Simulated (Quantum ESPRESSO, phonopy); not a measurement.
# BeSe: highest at Gamma without the LO-TO term against volume, fitted and tested on a withheld row

The database entry behind the starting cell differs from later determinations by our own check (about 1.3 % short), so it need not match the best structure at ambient conditions.

System: BeSe, 1 Be and 1 Se in the cell, space group F-43m. From the study “Grüneisen parameters and expansion of BeSe (F-43m)”.

Method: DFT LDA, scalar-relativistic, plane waves, GBRV ultrasoft pseudopotentials (Quantum ESPRESSO 7.5). Settings shared by all rows: cutoff 45 Ry. The q-mesh is coarse, and the expansion can converge slowly with it.

The table, with one value held back:

| volume (Å³/atom) | highest at Gamma without the LO-TO term (cm⁻¹) |
| --- | --- |
| 15.938 | 545.27 |
| 16.184 | 534.01 |
| 16.431 | 523.05 |
| 16.677 | ? |
| 16.924 | 501.95 |
| 17.252 | 488.52 |

**Question.** Choose a law, fit it, and give the withheld highest at Gamma without the LO-TO term (volume = 16.677 Å³/atom).

**Law.** A mode with a constant Grüneisen parameter γ obeys ln ω = const − γ ln V, a straight line in u = ln(V/16.677). In symbols, ln ω = c0 + c1 u, with highest at Gamma without the LO-TO term in cm⁻¹.

**Fit.** Least squares on 5 rows: the means are -0.0083184 for u and 6.25026 for ln ω; the sums about the means are Sxx = 0.00419478 and Sxy = -0.00582021. So c1 = Sxy/Sxx = -1.3875 and c0 = 6.25026 − c1 × (-0.0083184) = 6.23872.

| volume (Å³/atom) | u | ln ω | computed | fit | computed − fit |
| --- | --- | --- | --- | --- | --- |
| 15.938 | -0.045324 | 6.3013 | 545.27 | 545.448 | -0.178 |
| 16.184 | -0.030007 | 6.2804 | 534.01 | 533.978 | 0.032 |
| 16.431 | -0.014861 | 6.2597 | 523.05 | 522.874 | 0.176 |
| 16.924 | 0.014702 | 6.2185 | 501.95 | 501.860 | 0.090 |
| 17.252 | 0.033898 | 6.1914 | 488.52 | 488.670 | -0.150 |

The slope gives γ = −c1 = 1.39: the frequency falls as the cell expands.

**Prediction.** At volume = 16.677 Å³/atom, u = 0, the fit gives ln ω = 6.2387, so the law predicts 512.202 cm⁻¹. The computed value is 512.36 cm⁻¹, 0.158 above the prediction (under 0.1 % of it). The row lies between fitted rows, so this is an interpolation.

Wall times in the study that this comes from, which may hold more runs than are used here (LDA, BeSe, cutoff 45 Ry), on shared hosts:

| program | run | atoms | k-mesh | supercell | hardware | runs | wall time |
| --- | --- | --- | --- | --- | --- | --- | --- |
| Quantum ESPRESSO's pw.x | SCF | 2 | 6×6×6 | – | 8 MPI ranks of Intel Xeon at 2.70GHz | 1 | 2.6 s |
| Quantum ESPRESSO's pw.x | cell relaxation | 2 | 10×10×10 | – | 8 MPI ranks of Intel Xeon at 2.70GHz | 1 | 8.2 s |
| Quantum ESPRESSO's pw.x | SCF | 2 | 10×10×10 | – | 8 MPI ranks of Intel Xeon at 2.70GHz | 6 | 3.3 to 5.3 s each |
| Quantum ESPRESSO's ph.x | phonons by linear response | 2 | 10×10×10 | – | 8 MPI ranks of Intel Xeon at 2.70GHz | 6 | 29 to 42 s each |
| Quantum ESPRESSO's pw.x | SCF | 16 in the unit cell | 4×4×4 | 2×2×2 | 4 MPI ranks of Intel Xeon at 2.70GHz | 7 | 2 to 2.8 min each |

Each time is that of one step. Some steps read the files of earlier runs, which need not all be listed here.

[Hosts, paths, dates, database ids (printed as entryN), source tags and the programs' standing remarks are cut or masked in the printed files.]

[A step with changed settings may run another functional than the one named; its input shows which.]
